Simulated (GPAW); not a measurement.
# A GW chain in GPAW: ZnGeP2 (I-42d)

Wanted: ground state, empty states, screening and self-energy for ZnGeP2 (I-42d).

Calculated with GPAW 26.7.0; PBE and many-body steps on it, plane waves.

The database entry behind the starting cell differs from later determinations by our own check (c about 0.5 % long), so it need not match the best structure at ambient conditions.

## 1. The structure

Symmetry: I-42d, No. 122, tetragonal system. Conventional cell: a = 5.460 Å, b = 5.460 Å, c = 10.760 Å, α = 90.00°, β = 90.00°, γ = 90.00°. Nearest to Zn lie 4 P at 2.40 Å. Ge has 4 P at 2.31 Å nearest. Nearest to P lie 2 Ge at 2.31 Å and 2 Zn at 2.40 Å. Farther neighbours are not listed.

The cell and positions come from the Crystallography Open Database and are kept as given unless a step says otherwise.

## 2. Ground state

This step: GPAW 26.7.0; DFT, PBE, plane waves, PAW.

The ground-state density comes first.

run.py reads:

```python
import json
import numpy as np
from gpaw.mpi import world
from ase import Atoms
from gpaw import GPAW, PW, FermiDirac

atoms = Atoms(['Zn', 'Zn', 'Ge', 'Ge', 'P', 'P', 'P', 'P'],
    cell=[[-2.7300000000, 2.7300000000, 5.3800000000],
      [2.7300000000, -2.7300000000, 5.3800000000],
      [2.7300000000, 2.7300000000, -5.3800000000]],
    scaled_positions=[[0.0000000000, 0.0000000000, 0.0000000000],
      [0.7500000000, 0.2500000000, 0.5000000000],
      [0.5000000000, 0.5000000000, 0.0000000000],
      [0.2500000000, 0.7500000000, 0.5000000000],
      [0.3750000000, 0.3890000000, 0.5140000000],
      [0.6110000000, 0.1250000000, 0.9860000000],
      [0.8750000000, 0.8610000000, 0.4860000000],
      [0.1390000000, 0.6250000000, 0.0140000000]],
    pbc=(True, True, True))
calc = GPAW(mode=PW(600),
    xc='PBE',
    kpts={'size': (6, 6, 6), 'gamma': True},
    occupations=FermiDirac(0.001),
    nbands=-10,
    convergence={'density': 1e-6, 'bands': -3},
    maxiter=100,
    txt='gs.txt')
atoms.calc = calc
res = {'energy': atoms.get_potential_energy()}
kpts = calc.get_ibz_k_points()
res['kpts'] = kpts
res['eigenvalues'] = [calc.get_eigenvalues(kpt=k) for k in range(len(kpts))]
res['n_electrons'] = calc.get_number_of_electrons()
calc.write('gs.gpw')

if world.rank == 0:
    with open('result.json', 'w') as f:
        json.dump(res, f, default=lambda x: x.tolist())
```

Run with:

```
mpirun -n 4 gpaw python run.py
```

Numbers of over 12 decimals in the logs are rounded to 6 here.

The log of the run:

```text
__  _  _
 | _ |_)|_||  |
 |__||  | ||/\| - 26.7.0

Input parameters:
  mode=PW(ecut=600.0),
  convergence={'density': 1e-06, 'bands': -3},
  kpts=MonkhorstPack(size=(6, 6, 6), gamma=True),
  maxiter=100,
  nbands=-10,
  occupations=Occupations(name='fermi-dirac', width=0.001, fixmagmom=False),
  xc=XC(name='PBE')
  [... matrices ...]
Diagonalizing LCAO Hamiltonian
Converting LCAO to pw mode

            P

        Ge

          Zn
           P   Ge
             P

              P
        Zn

Atoms  # Å, Bohr magnetons
|   | symbol |        x |         y |         z |    initial magnetic moments |
| 0 |     Zn | 0.000000 |  0.000000 |  0.000000 | ( 0.0000,  0.0000,  0.0000) |
| 1 |     Zn | 0.000000 |  2.730000 |  2.690000 | ( 0.0000,  0.0000,  0.0000) |
| 2 |     Ge | 0.000000 |  0.000000 |  5.380000 | ( 0.0000,  0.0000,  0.0000) |
| 3 |     Ge | 2.730000 |  0.000000 |  2.690000 | ( 0.0000,  0.0000,  0.0000) |
| 4 |      P | 1.441440 |  1.365000 |  1.345000 | ( 0.0000,  0.0000,  0.0000) |
| 5 |      P | 1.365000 |  4.018560 | -1.345000 | ( 0.0000,  0.0000,  0.0000) |
| 6 |      P | 1.288560 |  1.365000 |  6.725000 | ( 0.0000,  0.0000,  0.0000) |
| 7 |      P | 1.365000 | -1.288560 |  4.035000 | ( 0.0000,  0.0000,  0.0000) |

Unit cell  # Å
| periodic |         x |         y |         z |  lengths |     angles |
|      yes | -2.730000 |  2.730000 |  5.380000 | 6.621948 | 131.305557 |
|      yes |  2.730000 | -2.730000 |  5.380000 | 6.621948 | 131.305557 |
|      yes |  2.730000 |  2.730000 | -5.380000 | 6.621948 |  71.328061 |

Number of symmetries: 4
Symmetry operations  # r_c * U_cc + t_c -> r_c
|   | kind |            matrix            |
| 0 |  E   |  1, 0, 0,  0, 1, 0,  0, 0, 1 |
| 1 |  C2  |  0, 1, 0,  1, 0, 0, -1,-1,-1 |
| 2 |  S4  |  0, 0, 1, -1,-1,-1,  0, 1, 0 |
| 3 |  S4  | -1,-1,-1,  0, 0, 1,  1, 0, 0 |

BZ-sampling:
  Number of BZ points: 216
  Number of IBZ points: 36

  Monkhorst-Pack size: [6, 6, 6]
  Monkhorst-Pack shift: [0.083333, 0.083333, 0.083333]

K-points  # in reciprocal-cell coordinates
|     |                                coordinates |     weight |
|   0 | (  0.00000000,   0.00000000,   0.00000000) | 0.00462963 |
|   1 | (  0.16666667,  -0.16666667,   0.00000000) | 0.01851852 |
|   2 | (  0.16666667,  -0.16666667,   0.16666667) | 0.01851852 |
|   3 | (  0.16666667,   0.00000000,   0.00000000) | 0.03703704 |
|   4 | (  0.16666667,   0.16666667,  -0.16666667) | 0.00925926 |
|   5 | (  0.33333333,  -0.33333333,  -0.16666667) | 0.01851852 |
|   6 | (  0.33333333,  -0.33333333,   0.00000000) | 0.01851852 |
|   7 | (  0.33333333,  -0.33333333,   0.16666667) | 0.01851852 |
|   8 | (  0.33333333,  -0.33333333,   0.33333333) | 0.01851852 |
|   9 | (  0.33333333,  -0.16666667,  -0.16666667) | 0.03703704 |
| ... |                                            |            |
|  35 | (  0.50000000,   0.50000000,   0.50000000) | 0.00462963 |

Plane wave coefficients: 5378
Cutoff: 600.0 eV

Spin-components: 1 (collinear spins)
Bands:           36
Projectors:      42
Spin-degeneracy: 2
Datatype:        complex128

  Storage: CPU
  Wave functions: 110_916_864 bytes (27_729_216 per core)
  Projectors: 101_673_792 bytes (25_418_448 per core)
  [... matrices ...]
Parallelization:
  kpt:    4
  domain: 1
  band:   1

Density:
  Valence electrons: 52.0
  Components: 1
  Grid points: [40 40 40]
  Charge: 0.0  # |e|

Potential:
  Grid points: [40 40 40]

species:
  Zn:
    name:    Zinc
    Z:       30.0
    valence: 12
    core:    18
    charge:  0.0  # [|e|]
    compensation charges:
      type: gauss
      rc: 0.37  # [Å]
      lmax: 2
    cutoffs:
      filter: 2.14  # [Å]
      core: 2.28  # [Å]
    projectors
    | kind |    occ | energy [eV] | rcut [Å] |
    |   4s |  2.000 |      -5.977 |    1.286 |
    |   4p |  0.000 |      -1.117 |    1.270 |
    |   3d | 10.000 |     -10.142 |    1.180 |
    |    s |        |      21.234 |    1.286 |
    |    p |        |      26.095 |    1.270 |
    |    d |        |      17.070 |    1.180 |

    Using partial waves for Zn as LCAO basis

  Ge:
    name:    Germanium
    Z:       32.0
    valence: 4
    core:    28
    charge:  0.0  # [|e|]
    compensation charges:
      type: gauss
      rc: 0.32  # [Å]
      lmax: 2
    cutoffs:
      filter: 1.77  # [Å]
      core: 3.42  # [Å]
    projectors
    | kind |    occ | energy [eV] | rcut [Å] |
    |   4s |  2.000 |     -11.726 |    1.005 |
    |   4p |  2.000 |      -3.896 |    1.005 |
    |    s |        |      15.485 |    1.005 |
    |    p |        |      23.315 |    1.005 |
    |    d |        |       0.000 |    1.005 |

    Using partial waves for Ge as LCAO basis

  P:
    name:    Phosphorus
    Z:       15.0
    valence: 5
    core:    10
    charge:  0.0  # [|e|]
    compensation charges:
      type: gauss
      rc: 0.30  # [Å]
      lmax: 2
    cutoffs:
      filter: 1.69  # [Å]
      core: 1.81  # [Å]
    projectors
    | kind |    occ | energy [eV] | rcut [Å] |
    |   3s |  2.000 |     -13.968 |    0.953 |
    |   3p |  3.000 |      -5.506 |    0.953 |
    |    s |        |      13.244 |    0.953 |
    |    p |        |      21.705 |    0.953 |
    |    d |        |       0.000 |    0.953 |

    Using partial waves for P as LCAO basis

Reference energy: -249129.583646  # eV

eigensolver:
  PPCG
  Converge bands: -3
  niter=2

density mixing:
  MSR1-Mixer
  Pratt-step length: 0.05
  Maximum mixing coefficient: 0.75
  Old densities: 10
  SVD Regularization: 0.005
  Good broyden scale: 1.0
  Trust region scale: 1.0
  Backstep threshold: 4.0
  History deletion threshold: 6.0
  Fourier metric: weight=20.0, sigma=0.015

occupation numbers:
  Fermi-Dirac:
    width: 0.0010  # eV

poisson solver:
  ecut: 4800.0  # eV

xc functional:
  name: PBE with 2 nearest neighbor stencil

Initialization done in: 3.715 s

convergence criteria:
- Maximum integral of absolute [dens]ity change: 1e-06 electrons / valence electron
- Maximum [total energy] change in last 3 cyles: 0.0005 eV / valence electron
- Maximum integral of absolute [eigenst]ate change: 4e-08 eV^2 / valence electron
maximum number of iterations: 100

SCF iterations
|iter     |     time |      energy | eigst |  dens |
|iter:   1|  |  -35.389310 | +1.36 |       |
|iter:   2|  |  -35.249587 | +0.85 | -1.04 |
|iter:   3|  |  -34.583591 | +0.29 | -1.08 |
|iter:   4|  |  -34.532987 | -0.12 | -1.52 |
|iter:   5|  |  -34.522965 | -0.39 | -2.19 |
|iter:   6|  |  -34.524437c| -0.69 | -2.46 |
|iter:   7|  |  -34.524516c| -0.83 | -3.23 |
|iter:   8|  |  -34.524520c| -1.06 | -3.88 |
|iter:   9|  |  -34.524520c| -1.18 | -4.73 |
|iter:  10|  |  -34.524520c| -1.38 | -5.06 |
|iter:  11|  |  -34.524520c| -1.48 | -5.63 |
|iter:  12|  |  -34.524520c| -1.65 | -6.21c|
|iter:  13|  |  -34.524520c| -1.74 | -6.79c|
|iter:  14|  |  -34.524520c| -1.91 | -7.41c|
|iter:  15|  |  -34.524520c| -1.99 | -8.15c|
|iter:  16|  |  -34.524520c| -2.14 | -8.46c|
|iter:  17|  |  -34.524520c| -2.22 | -8.85c|
|iter:  18|  |  -34.524520c| -2.38 | -9.29c|
|iter:  19|  |  -34.524520c| -2.45 | -9.82c|
|iter:  20|  |  -34.524520c| -2.60 |-10.22c|
|iter:  21|  |  -34.524520c| -2.68 |-10.66c|
|iter:  22|  |  -34.524520c| -2.81 |-11.32c|
|iter:  23|  |  -34.524520c| -2.91 |-11.75c|
|iter:  24|  |  -34.524520c| -3.01 |-11.96c|
|iter:  25|  |  -34.524520c| -3.09 |-12.30c|
|iter:  26|  |  -34.524520c| -3.22 |-12.41c|
|iter:  27|  |  -34.524520c| -3.29 |-12.61c|
|iter:  28|  |  -34.524520c| -3.38 |-12.69c|
|iter:  29|  |  -34.524520c| -3.49 |-12.81c|
[...]
|iter:  55|  |  -34.524520c| -5.44 |-14.41c|
|iter:  56|  |  -34.524520c| -5.51 |-14.68c|
|iter:  57|  |  -34.524520c| -5.58 |-14.44c|
|iter:  58|  |  -34.524520c| -5.64 |-14.59c|
|iter:  59|  |  -34.524520c| -5.70 |-14.56c|
[... further lines of this kind ...]
|iter:  82|  |  -34.524520c| -7.41c|-15.34c|

Converged in 82 steps
SCF loop duration: 314.036 s (3.830 s/step)
Energy contributions relative to reference atoms: (reference = -249129.583646)
  [... matrices ...]
Energy contributions:
  Kinetic:          57.875565
  Coulomb:         -50.328478
  Zero:             -0.114856
  External:          0.000000
  Xc:              -41.956751
  Entropy:          -0.000000
  Spinorbit:         0.000000
  ----------------------------
  Free energy:     -34.524520
  Extrapolated:    -34.524520

dipole moment: (-14.476165, -13.733996, 7.192486)  # |e|*Ang

Fermi level: 5.697
Eigenvalues  # (at kpt = [0.000, 0.000, 0.000])
| band index |      eig [eV] | occ [0-2] |
|          0 |        -8.029 |     2.000 |
|        ... |               |           |
|         18 |         0.906 |     2.000 |
|         19 |         1.239 |     2.000 |
|         20 |         1.700 |     2.000 |
|         21 |         2.826 |     2.000 |
|         22 |         2.826 |     2.000 |
|         23 |         5.136 |     2.000 |
|         24 |         5.136 |     2.000 |
|         25 |         5.193 |     2.000 |
|         26 |         6.701 |     0.000 |
[...]
|         30 |         8.429 |     0.000 |
|         31 |         8.641 |     0.000 |
|         32 |         9.988 |     0.000 |
|         33 |        10.006 |     0.000 |
|        ... |               |           |
|         35 |        10.134 |     0.000 |

Gap: 1.402 eV
Transition (v -> c):
  (s=0, k=0, n=25, [0.00, 0.00, 0.00]) -> (s=0, k=32, n=26, [0.50, 0.50, 0.00])
Direct/indirect transitions are different
Direct gap: 1.508 eV
Transition at: (s=0, k=0, n=25, [0.00, 0.00, 0.00])
# Writing to gs.gpw (mode='')
  [... matrices ...]
```

Elapsed: 5.3 min, on 4 MPI ranks of Arm Neoverse V1, shared host; peak memory 1.2 GiB.

This step gave:

```
total energy               : -34.52 eV
gap                        : 1.402 eV
k of the valence top       : 0, 0, 0
k of the conduction bottom : 0.5, 0.5, 0
least direct gap           : 1.508 eV
```

The gap is indirect, with the least direct gap 0.11 eV higher.

## 3. Bands along the symmetry lines

The cheap functional maps the bands first; the places of the edges decide which points the dearer methods must see.

run.py reads:

```python
import json
import numpy as np
from gpaw.mpi import world
from gpaw import GPAW

path = [[0.000000, 0.000000, 0.000000],
    [0.000000, 0.000000, 0.062500],
    [0.000000, 0.000000, 0.125000],
    [0.000000, 0.000000, 0.187500],
    [0.000000, 0.000000, 0.250000],
    [0.000000, 0.000000, 0.312500],
    [0.000000, 0.000000, 0.375000],
    [0.000000, 0.000000, 0.437500],
    [0.000000, 0.000000, 0.500000],
    [0.031250, 0.031250, 0.468750],
    [0.062500, 0.062500, 0.437500],
    [0.093750, 0.093750, 0.406250],
    [0.125000, 0.125000, 0.375000],
    [0.156250, 0.156250, 0.343750],
    [0.187500, 0.187500, 0.312500],
    [0.218750, 0.218750, 0.281250],
    [0.250000, 0.250000, 0.250000],
    [0.218750, 0.281250, 0.218750],
    [0.187500, 0.312500, 0.187500],
    [0.156250, 0.343750, 0.156250],
    [0.125000, 0.375000, 0.125000],
    [0.093750, 0.406250, 0.093750],
    [0.062500, 0.437500, 0.062500],
    [0.031250, 0.468750, 0.031250],
    [0.000000, 0.500000, 0.000000],
    [0.000000, 0.437500, 0.000000],
    [0.000000, 0.375000, 0.000000],
    [0.000000, 0.312500, 0.000000],
    [0.000000, 0.250000, 0.000000],
    [0.000000, 0.187500, 0.000000],
    [0.000000, 0.125000, 0.000000],
    [0.000000, 0.062500, 0.000000],
    [0.000000, 0.000000, 0.000000],
    [0.062500, 0.062500, -0.062500],
    [0.125000, 0.125000, -0.125000],
    [0.187500, 0.187500, -0.187500],
    [0.250000, 0.250000, -0.250000],
    [0.312500, 0.312500, -0.312500],
    [0.375000, 0.375000, -0.375000],
    [0.437500, 0.437500, -0.437500],
    [0.500000, 0.500000, -0.500000],
    [0.476797, 0.523203, -0.476797],
    [0.453593, 0.546407, -0.453593],
    [0.430390, 0.569610, -0.430390],
    [0.407186, 0.592814, -0.407186],
    [0.383983, 0.616017, -0.383983],
    [0.360779, 0.639221, -0.360779],
    [0.337576, 0.662424, -0.337576],
    [0.314373, 0.685627, -0.314373],
    [-0.314373, 0.314373, 0.314373],
    [-0.275076, 0.275076, 0.275076],
    [-0.235779, 0.235779, 0.235779],
    [-0.196483, 0.196483, 0.196483],
    [-0.157186, 0.157186, 0.157186],
    [-0.117890, 0.117890, 0.117890],
    [-0.078593, 0.078593, 0.078593],
    [-0.039297, 0.039297, 0.039297],
    [0.000000, 0.000000, 0.000000],
    [0.000000, 0.000000, 0.500000],
    [-0.016093, 0.016093, 0.500000],
    [-0.032186, 0.032186, 0.500000],
    [-0.048279, 0.048279, 0.500000],
    [-0.064373, 0.064373, 0.500000],
    [-0.080466, 0.080466, 0.500000],
    [-0.096559, 0.096559, 0.500000],
    [-0.112652, 0.112652, 0.500000],
    [-0.128745, 0.128745, 0.500000],
    [0.500000, 0.500000, -0.128745],
    [0.500000, 0.500000, -0.175152],
    [0.500000, 0.500000, -0.221559],
    [0.500000, 0.500000, -0.267966],
    [0.500000, 0.500000, -0.314373],
    [0.500000, 0.500000, -0.360779],
    [0.500000, 0.500000, -0.407186],
    [0.500000, 0.500000, -0.453593],
    [0.500000, 0.500000, -0.500000]]
calc = GPAW('gs.gpw').fixed_density(kpts=path,
    symmetry='off',
    nbands=36,
    convergence={'bands': 32},
    txt='bands.txt')
res = {}
kpts = calc.get_ibz_k_points()
res['kpts'] = kpts
res['eigenvalues'] = [calc.get_eigenvalues(kpt=k) for k in range(len(kpts))]
res['n_electrons'] = calc.get_number_of_electrons()

if world.rank == 0:
    with open('result.json', 'w') as f:
        json.dump(res, f, default=lambda x: x.tolist())
```

Run with:

```
mpirun -n 4 gpaw python run.py
```

The log of the run:

```text
Diagonalizing LCAO Hamiltonian
Converting LCAO to pw mode
convergence criteria:
- Maximum integral of absolute [eigenst]ate change: 4e-08 eV^2 / valence electron
maximum number of iterations: 100

SCF iterations
|iter     |     time |      energy | eigst |  dens |
|iter:   1|  |             | +1.14 |       |
|iter:   2|  |             | +0.40 |       |
|iter:   3|  |             | -0.06 |       |
[...]
|iter:  23|  |             | -6.92 |       |
|iter:  24|  |             | -7.15 |       |
|iter:  25|  |             | -7.42c|       |
SCF steps: 25
  __  _  _
 | _ |_)|_||  |
 |__||  | ||/\| - 26.7.0

Input parameters:
  mode=PW(ecut=600.0),
  convergence={'bands': 32},
  gpts=array([40, 40, 40]),
  kpts=KPoints(kpts=array([[ 0.      ,  0.      ,  0.      ],
         [ 0.      ,  0.      ,  0.0625  ],
         [ 0.      ,  0.      ,  0.125   ],
         [ 0.      ,  0.      ,  0.1875  ],
[...]
[ 0.476797,  0.523203, -0.476797],
         [ 0.453593,  0.546407, -0.453593],
[...]
[ 0.407186,  0.592814, -0.407186],
         [ 0.383983,  0.616017, -0.383983],
         [ 0.360779,  0.639221, -0.360779],
         [ 0.337576,  0.662424, -0.337576],
         [ 0.314373,  0.685627, -0.314373],
         [-0.314373,  0.314373,  0.314373],
         [-0.275076,  0.275076,  0.275076],
         [-0.235779,  0.235779,  0.235779],
         [-0.196483,  0.196483,  0.196483],
         [-0.157186,  0.157186,  0.157186],
         [-0.11789 ,  0.11789 ,  0.11789 ],
         [-0.078593,  0.078593,  0.078593],
         [-0.039297,  0.039297,  0.039297],
         [ 0.      ,  0.      ,  0.      ],
         [ 0.      ,  0.      ,  0.5     ],
         [-0.016093,  0.016093,  0.5     ],
         [-0.032186,  0.032186,  0.5     ],
         [-0.048279,  0.048279,  0.5     ],
[...]
[-0.112652,  0.112652,  0.5     ],
         [-0.128745,  0.128745,  0.5     ],
         [ 0.5     ,  0.5     , -0.128745],
         [ 0.5     ,  0.5     , -0.175152],
         [ 0.5     ,  0.5     , -0.221559],
[...]
[ 0.5     ,  0.5     , -0.407186],
         [ 0.5     ,  0.5     , -0.453593],
         [ 0.5     ,  0.5     , -0.5     ]])),
  maxiter=100,
  nbands=36,
  occupations=Occupations(name='fermi-dirac', width=0.001, fixmagmom=False),
  parallel={},
  symmetry=Symmetry(point_group=False, time_reversal=False),
  xc=XC(name='PBE')
  [... matrices ...]
timing:  # [seconds]
  Total: 0.029  # ━━━━━━━━━━━━━━━━━━━━━━━━━━━━━━━━━━━━━━━━━━━━━━━━━━━━━━━━━━━
```

The job ended after 3.2 min (4 MPI ranks; peak memory 1.5 GiB).

This step gave:

```yaml
gap: 1.342 eV
k_of_the_valence_top: 0, 0, 0
k_of_the_conduction_bottom: 0.4304, 0.5696, -0.4304
least_direct_gap: 1.508 eV
```

The gap is 1.342 eV, −0.059 eV from the run before at this level.

Electronic bands along the path, in eV, zero at the top of the highest filled band:

| point | band 23 | band 24 | band 25 | band 26 | band 27 | band 28 | band 29 | band 30 |
| --- | --- | --- | --- | --- | --- | --- | --- | --- |
| Γ | -2.37 | -0.06 | -0.06 | 0.00 | 1.51 | 1.51 | 1.84 | 3.24 |
| halfway | -2.01 | -1.60 | -1.20 | -0.27 | 2.04 | 2.24 | 3.00 | 3.86 |
| X | -1.09 | -1.09 | -0.66 | -0.66 | 1.40 | 1.40 | 3.14 | 3.14 |
| halfway | -1.08 | -1.08 | -0.84 | -0.84 | 1.71 | 1.71 | 3.06 | 3.06 |
| P | -1.07 | -1.07 | -0.99 | -0.99 | 2.07 | 2.07 | 2.89 | 2.89 |
| halfway | -1.73 | -1.50 | -1.18 | -1.02 | 2.08 | 2.44 | 2.97 | 3.68 |
| N | -2.29 | -1.76 | -1.52 | -0.86 | 2.46 | 2.61 | 2.92 | 4.05 |
| halfway | -2.27 | -1.70 | -0.80 | -0.36 | 2.23 | 2.53 | 2.63 | 3.07 |
| Γ | -2.37 | -0.06 | -0.06 | 0.00 | 1.51 | 1.51 | 1.84 | 3.24 |
| halfway | -2.10 | -1.45 | -0.71 | -0.71 | 1.63 | 2.10 | 2.29 | 2.65 |
| M | -1.87 | -1.87 | -1.19 | -1.19 | 1.47 | 1.47 | 1.62 | 1.62 |
| halfway | -2.22 | -1.58 | -1.50 | -1.03 | 1.35 | 2.00 | 2.09 | 2.18 |
| S | -2.23 | -2.01 | -1.10 | -0.72 | 1.55 | 2.62 | 2.72 | 3.14 |
| jump to S0 | -2.23 | -2.01 | -1.10 | -0.72 | 1.55 | 2.62 | 2.72 | 3.14 |
| halfway | -2.24 | -1.62 | -1.00 | -0.67 | 2.13 | 2.96 | 3.06 | 3.13 |
| Γ | -2.37 | -0.06 | -0.06 | 0.00 | 1.51 | 1.51 | 1.84 | 3.24 |
| jump to X | -1.09 | -1.09 | -0.66 | -0.66 | 1.40 | 1.40 | 3.14 | 3.14 |
| halfway | -1.11 | -1.11 | -0.77 | -0.77 | 1.50 | 1.50 | 3.35 | 3.35 |
| R | -1.19 | -1.19 | -0.99 | -0.99 | 1.77 | 1.77 | 3.58 | 3.58 |
| jump to G | -1.19 | -1.19 | -0.99 | -0.99 | 1.77 | 1.77 | 3.58 | 3.58 |
| halfway | -1.68 | -1.68 | -1.29 | -1.29 | 1.88 | 1.88 | 2.54 | 2.54 |
| M | -1.87 | -1.87 | -1.19 | -1.19 | 1.47 | 1.47 | 1.62 | 1.62 |

## 4. Empty states on the mesh, 4×4×4 mesh, 138 bands

The sums over transitions need many empty states on a uniform mesh; this step solves for them.

run.py reads:

```python
import json
import numpy as np
from gpaw.mpi import world
from gpaw import GPAW

calc = GPAW('gs.gpw').fixed_density(kpts={'size': (4, 4, 4), 'gamma': True},
    nbands=161,
    convergence={'bands': 138},
    txt='nscf.txt')
calc.write('full.gpw', mode='all')
res = {}
kpts = calc.get_ibz_k_points()
res['kpts'] = kpts
res['eigenvalues'] = [calc.get_eigenvalues(kpt=k) for k in range(len(kpts))]
res['n_electrons'] = calc.get_number_of_electrons()

if world.rank == 0:
    with open('result.json', 'w') as f:
        json.dump(res, f, default=lambda x: x.tolist())
```

Run with:

```
mpirun -n 4 gpaw python run.py
```

The log of the run:

```text
Diagonalizing LCAO Hamiltonian
Converting LCAO to pw mode
convergence criteria:
- Maximum integral of absolute [eigenst]ate change: 4e-08 eV^2 / valence electron
maximum number of iterations: 100

SCF iterations
|iter     |     time |      energy | eigst |  dens |
|iter:   1|  |             | +4.37 |       |
|iter:   2|  |             | +3.22 |       |
|iter:   3|  |             | +2.30 |       |
[...]
|iter:  17|  |             | -7.05 |       |
|iter:  18|  |             | -7.13 |       |
|iter:  19|  |             | -7.81c|       |
SCF steps: 19
  __  _  _
 | _ |_)|_||  |
 |__||  | ||/\| - 26.7.0

Input parameters:
  mode=PW(ecut=600.0),
  convergence={'bands': 138},
  gpts=array([40, 40, 40]),
  kpts=MonkhorstPack(size=(4, 4, 4), gamma=True),
  maxiter=100,
  nbands=161,
  occupations=Occupations(name='fermi-dirac', width=0.001, fixmagmom=False),
  parallel={},
  xc=XC(name='PBE')
# Writing to full.gpw (mode='all')
  [... matrices ...]

timing:  # [seconds]
  Total: 0.078  # ━━━━━━━━━━━━━━━━━━━━━━━━━━━━━━━━━━━━━━━━━━━━━━━━━━━━━━━━━━━
```

The job ended after 3.1 min (4 MPI ranks; peak memory 1.5 GiB; 12 min of CPU time).

Numbers from this step:

| Item | Value |
| --- | --- |
| gap | 1.402 eV |
| k of the valence top | 0, 0, 0 |
| k of the conduction bottom | 0.5, 0.5, 0 |
| least direct gap | 1.508 eV |
| k points computed | 14 |
| lowest point of the top converged band, above the valence top | 36.44 eV |

On this mesh the gap is 1.402 eV.

(Part 1 of 2 ends here.)

[Paths, hosts, dates, memory and timing lines, banners, echoed tables and standing remarks are left out of the program output.]

[Logs are printed without paths, hosts, clocks, repeated set-up lines and the standing remarks that a program may print on its own settings, such as how far it seeks lower states.]

[Runs of the session that timed out or met a known fault of the program may be left out.]

[Hosts, paths, dates, database ids (printed as entryN), source tags and the programs' standing remarks are cut or masked in the printed files.]
